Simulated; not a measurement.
# The substitutional impurity Ge_Si in Si (Fd-3m) at charge 0

One charge state (0) of a substitutional impurity in Si (Fd-3m), run in a cell of 72 host atoms with 1 Si taken out and 1 Ge put in.

Calculated with an electronic-structure code; plane-wave PAW DFT, PBEsol; relaxation and single points of a defect supercell.

### Step 1. Starting point

The cell holds 72 atoms: 71 Si and 1 Ge. Cell: a = 11.527 Å, b = 11.527 Å, c = 15.369 Å, α = 60.0°, β = 60.0°, γ = 60.0°. It derives from Si (space group Fd-3m). Nearest the centre at fractional (0.583, 0.583, 0.438): Ge35 at 0.00 Å, Si44 at 2.35 Å, Si60 at 2.35 Å, Si36 at 2.35 Å, Si38 at 2.35 Å, Si59 at 3.84 Å, Si43 at 3.84 Å, Si57 at 3.84 Å.

Screening for the image-charge correction: ε∞ = 13.29, ε0 = 13.29, computed on the host (DFPT, PBEsol).

The cell's shortest repeat is 11.5 Å.

### Step 2. Relaxation, PBEsol

The atoms start from small random displacements, which break the site symmetry. Forces are taken at the zone centre alone.

The input, q0.relax/input.yaml:

```yaml
crystal:
  lattice:
    - [0.0, 8.15058446, 8.15058446]
    - [8.15058446, 0.0, 8.15058446]
    - [10.86744594, 10.86744594, 0.0]
  atoms:
    - { symbol: Si, position: [0.25, 0.25, 0.1875] }
    - { symbol: Si, position: [0.16666667, 0.16666667, 0.125] }
    - { symbol: Si, position: [0.25, 0.25, 0.4375] }
    - { symbol: Si, position: [0.16666667, 0.16666667, 0.375] }
    - { symbol: Si, position: [0.25, 0.25, 0.6875] }
    - { symbol: Si, position: [0.16666667, 0.16666667, 0.625] }
    - { symbol: Si, position: [0.25, 0.25, 0.9375] }
    - { symbol: Si, position: [0.16666667, 0.16666667, 0.875] }
    - { symbol: Si, position: [0.25, 0.58333333, 0.1875] }
    - { symbol: Si, position: [0.16666667, 0.5, 0.125] }
    - { symbol: Si, position: [0.25, 0.58333333, 0.4375] }
    - { symbol: Si, position: [0.16666667, 0.5, 0.375] }
    - { symbol: Si, position: [0.25, 0.58333333, 0.6875] }
    - { symbol: Si, position: [0.16666667, 0.5, 0.625] }
    - { symbol: Si, position: [0.25, 0.58333333, 0.9375] }
    - { symbol: Si, position: [0.16666667, 0.5, 0.875] }
    - { symbol: Si, position: [0.25, 0.91666667, 0.1875] }
    - { symbol: Si, position: [0.16666667, 0.83333333, 0.125] }
    - { symbol: Si, position: [0.25, 0.91666667, 0.4375] }
    - { symbol: Si, position: [0.16666667, 0.83333333, 0.375] }
    - { symbol: Si, position: [0.25, 0.91666667, 0.6875] }
    - { symbol: Si, position: [0.16666667, 0.83333333, 0.625] }
    - { symbol: Si, position: [0.25, 0.91666667, 0.9375] }
    - { symbol: Si, position: [0.16666667, 0.83333333, 0.875] }
    - { symbol: Si, position: [0.58333333, 0.25, 0.1875] }
    - { symbol: Si, position: [0.5, 0.16666667, 0.125] }
    - { symbol: Si, position: [0.58333333, 0.25, 0.4375] }
    - { symbol: Si, position: [0.5, 0.16666667, 0.375] }
    - { symbol: Si, position: [0.58333333, 0.25, 0.6875] }
    - { symbol: Si, position: [0.5, 0.16666667, 0.625] }
    - { symbol: Si, position: [0.58333333, 0.25, 0.9375] }
    - { symbol: Si, position: [0.5, 0.16666667, 0.875] }
    - { symbol: Si, position: [0.58333333, 0.58333333, 0.1875] }
    - { symbol: Si, position: [0.5, 0.5, 0.125] }
    - { symbol: Ge, position: [0.58333333, 0.58333333, 0.4375] }
    - { symbol: Si, position: [0.5, 0.5, 0.375] }
    - { symbol: Si, position: [0.58333333, 0.58333333, 0.6875] }
    - { symbol: Si, position: [0.5, 0.5, 0.625] }
    - { symbol: Si, position: [0.58333333, 0.58333333, 0.9375] }
    - { symbol: Si, position: [0.5, 0.5, 0.875] }
    - { symbol: Si, position: [0.58333333, 0.91666667, 0.1875] }
    - { symbol: Si, position: [0.5, 0.83333333, 0.125] }
    - { symbol: Si, position: [0.58333333, 0.91666667, 0.4375] }
    - { symbol: Si, position: [0.5, 0.83333333, 0.375] }
    - { symbol: Si, position: [0.58333333, 0.91666667, 0.6875] }
    - { symbol: Si, position: [0.5, 0.83333333, 0.625] }
    - { symbol: Si, position: [0.58333333, 0.91666667, 0.9375] }
    - { symbol: Si, position: [0.5, 0.83333333, 0.875] }
    - { symbol: Si, position: [0.91666667, 0.25, 0.1875] }
    - { symbol: Si, position: [0.83333333, 0.16666667, 0.125] }
    - { symbol: Si, position: [0.91666667, 0.25, 0.4375] }
    - { symbol: Si, position: [0.83333333, 0.16666667, 0.375] }
    - { symbol: Si, position: [0.91666667, 0.25, 0.6875] }
    - { symbol: Si, position: [0.83333333, 0.16666667, 0.625] }
    - { symbol: Si, position: [0.91666667, 0.25, 0.9375] }
    - { symbol: Si, position: [0.83333333, 0.16666667, 0.875] }
    - { symbol: Si, position: [0.91666667, 0.58333333, 0.1875] }
    - { symbol: Si, position: [0.83333333, 0.5, 0.125] }
    - { symbol: Si, position: [0.91666667, 0.58333333, 0.4375] }
    - { symbol: Si, position: [0.83333333, 0.5, 0.375] }
    - { symbol: Si, position: [0.91666667, 0.58333333, 0.6875] }
    - { symbol: Si, position: [0.83333333, 0.5, 0.625] }
    - { symbol: Si, position: [0.91666667, 0.58333333, 0.9375] }
    - { symbol: Si, position: [0.83333333, 0.5, 0.875] }
    - { symbol: Si, position: [0.91666667, 0.91666667, 0.1875] }
    - { symbol: Si, position: [0.83333333, 0.83333333, 0.125] }
    - { symbol: Si, position: [0.91666667, 0.91666667, 0.4375] }
    - { symbol: Si, position: [0.83333333, 0.83333333, 0.375] }
    - { symbol: Si, position: [0.91666667, 0.91666667, 0.6875] }
    - { symbol: Si, position: [0.83333333, 0.83333333, 0.625] }
    - { symbol: Si, position: [0.91666667, 0.91666667, 0.9375] }
    - { symbol: Si, position: [0.83333333, 0.83333333, 0.875] }
  host:
    repeats: [3, 3, 4]
    atoms:
      - { symbol: Si, position: [0.75, 0.75, 0.75] }
      - { symbol: Si, position: [0.5, 0.5, 0.5] }
basis:
  ecutwfc: 420
  xc_grid: 2
hamiltonian:
  xc: pbesol
kpoints:
  mp_grid: { grid: [1, 1, 1] }
scf:
  occupations: { method: fixed }
  max_iter: 100
output:
  forces: true
  charged_corrections:
    epsilon: 13.29
    static_epsilon: 13.29
    defect_position: [0.583333, 0.583333, 0.4375]
relax:
  f_tol: 0.02
  max_steps: 80
  random_displacement: { seed: 3838 }
checkpoint:
  write: "../q0.relax.run"
  compress: false
  write_wavefunctions: true
  write_every: 100000
```

Command:

```
dft run input.yaml --threads 4 --pin off --max-ram 6594MiB --backend cpu --events-out ev --progress --plain --runs-dir out
```

Numbers of over 12 decimals in the logs are rounded to 6 here.

The log of the run:

```text
[... repeated set-up lines and file paths are left out, and long positions are rounded to six places ...]
Engine: dft, x86_64-unknown-linux-gnu
Pseudopotentials: kind: paw
Pseudopotential: Si, paw, valence charge 4, recommended cutoff 420 eV (normal), Si.paw
Pseudopotential: Ge, paw, valence charge 14, recommended cutoff 420 eV (normal), Ge.paw
Functional definition: PBEsol
  exchange = pbesol_x
  correlation = pbesol_c
Crystal: 72 atoms, lattice volume = 1443.893 Å³
Basis set: ecut = 420 eV, 28153 PW (Γ), exchange–correlation on 160×160×216 points (8 copies of the dense FFT grid, shifted against one another)
Bands: 221, of which v1, the nominal top of the filled ones, is band 149 counted from 1 (148 counted from 0)
Symmetry: 1 space group operations
k-points: 1
Non-local potential: Si, projectors of the file, l = 0: 2, l = 1: 2, l = 2: 2
Non-local potential: Ge, projectors of the file, l = 0: 2, l = 1: 2, l = 2: 3, l = 3: 1
PAW form: soft (Blöchl's): semilocal exchange-correlation on the pseudo side does not see the compensation charge
PAW frozen core: Si, regenerated for the run's functional, and the local potential with it (the file was generated under x = pbe(κ = 0.804, μ = 0.219515), c = pbe(β = 0.066725))
PAW frozen core: Ge, regenerated for the run's functional, and the local potential with it (the file was generated under x = pbe(κ = 0.804, μ = 0.219515), c = pbe(β = 0.066725))
PAW one-centre angular grid: Si, 110 points (default); XC on 64 Gauss nodes
PAW one-centre angular grid: Ge, 590 points (default); XC on 64 Gauss nodes
Initial density: superposition of atomic densities (neutral atoms: chi_scale 0, normalization atom), corrected by the library's trained network
Initial wavefunctions: pseudopotential atomic-orbital guess
Functional: x = pbesol(κ = 0.804, μ = 0.123457), c = pbesol(β = 0.046)
SCF iter   1: F=—  HF=-48364.629507 eV  |F-HF|=—  |Δ(HF+E_count)|=         —  Δρ=3.17e-3  dr2=1.40e-1  ethr=1.77e-3  ⟨swp⟩=5.0  Hψ=757  notcnv=0  defer=70
preconditioner: auto → Resta (q_TF=auto, 2.097 Å⁻¹)  ε∞=5.9  [insulator: Δε(μ)=0.484 eV  Ē_g=7.503 eV  n_scr=224 (ndim 8)  ℏωp=16.6 eV  f_vac=0.000  ε∞_Penn≈5.9]
SCF iter   2: F=—  HF=-48364.610728 eV  |F-HF|=—  |Δ(HF+E_count)|=   1.88e-2  Δρ=1.86e-3  dr2=4.84e-2  ethr=4.68e-5  ⟨swp⟩=1.0  Hψ=229  notcnv=0  defer=70
SCF iter   3: F=—  HF=-48364.601833 eV  |F-HF|=—  |Δ(HF+E_count)|=   8.89e-3  Δρ=2.11e-4  dr2=6.02e-4  ethr=1.63e-5  ⟨swp⟩=2.0  Hψ=306  notcnv=0  defer=70
SCF iter   4: F=—  HF=-48364.602339 eV  |F-HF|=—  |Δ(HF+E_count)|=   5.05e-4  Δρ=9.81e-5  dr2=1.46e-4  ethr=2.02e-7  ⟨swp⟩=2.0  Hψ=304  notcnv=0  defer=70
SCF iter   5: F=—  HF=-48364.602291 eV  |F-HF|=—  |Δ(HF+E_count)|=   4.82e-5  Δρ=3.25e-5  dr2=2.03e-5  ethr=4.90e-8  ⟨swp⟩=2.0  Hψ=303  notcnv=0  defer=70
SCF iter   6: F=-48364.602305 eV  HF=-48364.602304 eV  |F-HF|=6.09e-7  |Δ(HF+E_count)|=   1.34e-5  Δρ=7.38e-6  dr2=1.06e-6  ethr=3.36e-9  ⟨swp⟩=4.0  Hψ=546  notcnv=0
SCF 1 converged in 6 iterations: F = -48364.602305 eV  dr2 = 1.06e-6
  greatest PAW one-centre occupation: 0.998 electrons in one spin orbital (limit 2), on the Ge atom at site 34 (counted from 0), in its partial waves of l = 2
relax step   1: F+E_penalty+E_count = -48364.60230462 eV  Δ(F+E_penalty+E_count) = +0.000e0 eV  max|allowed force component| = 1.499e0 eV/Å  Δτ_max = 0.0000 Å  (6 SCF iters, dr2 threshold 1.00e-5 eV, accepted)
[... the SCF cycles and remarks between the steps are left out from here to the last step ...]
relax step   2: F+E_penalty+E_count = -48366.62074368 eV  Δ(F+E_penalty+E_count) = -2.018e0 eV  max|allowed force component| = 4.230e-1 eV/Å  Δτ_max = 0.0907 Å  (5 SCF iters, dr2 threshold 1.00e-4 eV, accepted)
relax step   3: F+E_penalty+E_count = -48366.76439846 eV  Δ(F+E_penalty+E_count) = -1.437e-1 eV  max|allowed force component| = 4.471e-2 eV/Å  Δτ_max = 0.0361 Å  (5 SCF iters, dr2 threshold 1.12e-5 eV, accepted)
SCF iter   1: F=—  HF=-48366.766258 eV  |F-HF|=—  |Δ(HF+E_count)|=         —  Δρ=3.04e-4  dr2=1.02e-3  ethr=5.89e-6  ⟨swp⟩=5.0  Hψ=413  notcnv=0  defer=70
SCF iter   2: F=—  HF=-48366.766113 eV  |F-HF|=—  |Δ(HF+E_count)|=   1.46e-4  Δρ=1.69e-4  dr2=2.94e-4  ethr=3.43e-7  ⟨swp⟩=1.0  Hψ=229  notcnv=0  defer=70
SCF iter   3: F=—  HF=-48366.766089 eV  |F-HF|=—  |Δ(HF+E_count)|=   2.38e-5  Δρ=1.54e-5  dr2=3.31e-6  ethr=9.88e-8  ⟨swp⟩=2.0  Hψ=303  notcnv=0  defer=66
SCF iter   4: F=—  HF=-48366.766413 eV  |F-HF|=—  |Δ(HF+E_count)|=   3.24e-4  Δρ=6.06e-6  dr2=5.11e-7  ethr=1.11e-9  ⟨swp⟩=2.0  Hψ=304  notcnv=0  defer=66
SCF iter   5: F=-48366.766413 eV  HF=-48366.766413 eV  |F-HF|=1.12e-9  |Δ(HF+E_count)|=   2.19e-7  Δρ=1.96e-6  dr2=7.41e-8  ethr=3.36e-11  ⟨swp⟩=4.0  Hψ=672  notcnv=0
SCF 4 converged in 5 iterations: F = -48366.766413 eV  dr2 = 7.41e-8
relax step   4: F+E_penalty+E_count = -48366.76641261 eV  Δ(F+E_penalty+E_count) = -2.014e-3 eV  max|allowed force component| = 8.983e-3 eV/Å  Δτ_max = 0.0062 Å  (5 SCF iters, accepted)
NSCF: frozen V_eff on 1 k-points
the band table was solved once a step of the walk had ended and its energy, with any forces and stress, was formed, with the checks that follow a solve (1208 applications of the Hamiltonian). They found nothing against the state; [...]
SCF converged after 5 iterations
Free energy (F): -48366.766413 eV
Harris-Foulkes:  -48366.766413 eV  (|F-HF|=1.12e-9)
Internal energy: -48366.766413 eV  (E = F + TS)
E sigma→0 (E₀):  -48366.766413 eV
Fermi energy:    6.284375 eV
--- Per-component energies (eV) ---
  E_band       = 172.252279
  E_kinetic    = 3005.439371
  E_local      = -5350.987324  (includes V_loc(G=0)·N_el)
  E_nonlocal   = 2264.763771
  E_hartree    = 2070.855732
  E_xc         = -3957.355799
  E_vxc        = -3391.298565  (∫ρ·V_xc dr)
  E_paw        = -37412.038592  (= ΣΔE_a)
  E_vpaw       = -497.374318  (= ΣTr[D̂ρ^β])
  E_aug_tail   = 0.000689  (compensation charges beyond the density's cutoff)
  E_ewald      = -8990.603003
  E_core_change = 3.158743  (= ΣΔE_core)
  E_smearing   = -0.000000  (= −TS)
  E_closure    = -0.000000  (closes the sum)
  Σ components = -48366.766413   (vs F -48366.766413, Δ=0.00e0)
--- Forces (eV/Å), atoms counted from 1 ---
  atom   1  Si    -0.00326765     0.00110325    -0.00046846
  atom   2  Si     0.00450068    -0.00264972     0.00169573
  [... 8 atoms left out ...]
  atom  11  Si    -0.00172611     0.00156665    -0.00230408
  [... 1 atom left out ...]
  atom  13  Si    -0.00058018     0.00286421     0.00241943
  [... 13 atoms left out ...]
  atom  27  Si    -0.00351016    -0.00318030    -0.00700890
  [... 1 atom left out ...]
  atom  29  Si     0.00166019     0.00032415     0.00407531
  [... 3 atoms left out ...]
  atom  33  Si    -0.00054443    -0.00652307    -0.00247573
  [... 1 atom left out ...]
  atom  35  Ge     0.00009633    -0.00308033     0.00089841
  atom  36  Si     0.00115860     0.00143297     0.00309092
  [... 1 atom left out ...]
  atom  38  Si     0.00265703    -0.00347817     0.00259102
  [... 5 atoms left out ...]
  atom  44  Si     0.00030276     0.00491507    -0.00083697
  [... 15 atoms left out ...]
  atom  60  Si    -0.00115203     0.00064261    -0.00253793
  [... 12 atoms left out ...]
  max |Σ_I F_I| component: 6.78e-6 eV/Å
--- Band table (eV) ---
  k-point 0: bands = ["-17.8204", "-17.8109", "-17.8043", "-17.7860", [... 213 left out ...] "10.3019", "10.3047", "10.3168", "10.3302"]
--- Relaxed structure (4 steps of the walk, 4 accepted, 0 SCFs on fresh bases) ---
  F+E_penalty+E_count = -48366.76641261 eV   max|allowed force component| = 8.983e-3 eV/Å
  atoms:
    - { symbol: Si, position: [0.249588, 0.249874, 0.188094] }
    - { symbol: Si, position: [0.166543, 0.166209, 0.125486] }
    [... 8 atoms left out ...]
    - { symbol: Si, position: [0.249195, 0.582971, 0.438209] }
    [... 1 atom left out ...]
    - { symbol: Si, position: [0.248820, 0.582801, 0.688927] }
    [... 13 atoms left out ...]
    - { symbol: Si, position: [0.583077, 0.249224, 0.438180] }
    [... 1 atom left out ...]
    - { symbol: Si, position: [0.583012, 0.248424, 0.688900] }
    [... 3 atoms left out ...]
    - { symbol: Si, position: [0.582874, 0.582464, 0.188107] }
    [... 1 atom left out ...]
    - { symbol: Ge, position: [0.582762, 0.582734, 0.438740] }
    - { symbol: Si, position: [0.498627, 0.498617, 0.374741] }
    [... 1 atom left out ...]
    - { symbol: Si, position: [0.498258, 0.497870, 0.628799] }
    [... 5 atoms left out ...]
    - { symbol: Si, position: [0.498736, 0.836373, 0.374175] }
    [... 15 atoms left out ...]
    - { symbol: Si, position: [0.836361, 0.498926, 0.374084] }
    [... 12 atoms left out ...]
```

The job ended after 21 s (4 threads of Intel Xeon Platinum 8488C (Sapphire Rapids), shared host; peak memory 1.5 GiB; 74 s of CPU time).

The steps of the relaxation:

| step | energy less that of the first step (eV) | largest force component (eV/Å) |
| --- | --- | --- |
| 1 | 0.0000 | 1.4989 |
| 2 | -2.0184 | 0.4230 |
| 3 | -2.1621 | 0.0447 |
| 4 | -2.1641 | 0.0090 |

The atoms that moved most (Å, from the sites as typed, ahead of the random displacement, the mean shift of all atoms taken out):

| atom | dx | dy | dz | length |
| --- | --- | --- | --- | --- |
| Si38 | 0.021 | 0.024 | -0.027 | 0.042 |
| Si44 | 0.013 | -0.023 | 0.019 | 0.032 |
| Si60 | -0.021 | 0.011 | 0.020 | 0.032 |
| Si36 | -0.017 | -0.017 | -0.018 | 0.030 |
| Si29 | 0.000 | 0.009 | -0.011 | 0.014 |
| Si13 | 0.008 | 0.003 | -0.009 | 0.013 |
| Si37 | 0.008 | 0.007 | -0.001 | 0.011 |
| Ge35 | 0.006 | 0.006 | -0.005 | 0.009 |

The largest force component ends at 0.0090 eV/Å, within the tolerance of 0.02 eV/Å. The energy fell by 2.16 eV, counted from the randomly displaced start.

Neighbours of Ge35 at the end:

| atom | distance (Å) |
| --- | --- |
| Si38 | 2.385 |
| Si36 | 2.387 |
| Si60 | 2.387 |
| Si44 | 2.387 |
| Si37 | 3.845 |
| Si59 | 3.846 |
| Si43 | 3.847 |
| Si27 | 3.847 |
| Si13 | 3.847 |
| Si11 | 3.848 |
| Si51 | 3.848 |
| Si19 | 3.848 |
| Si29 | 3.849 |
| Si33 | 3.853 |
| Si57 | 3.857 |
| Si41 | 3.857 |

(Part 1 of 3 ends here.)

[Logs are printed without paths, hosts, clocks, repeated set-up lines and the standing remarks that a program may print on its own settings, such as how far it seeks lower states.]

[Hosts, paths, dates, database ids (printed as entryN), source tags and the programs' standing remarks are cut or masked in the printed files.]

[A defect's name tells the site on which it was built; relaxed atoms can leave that site.]

[For some hosts the program warned that the k-mesh of the response run may be too coarse for force constants and the static dielectric constant; such warnings are not shown here.]
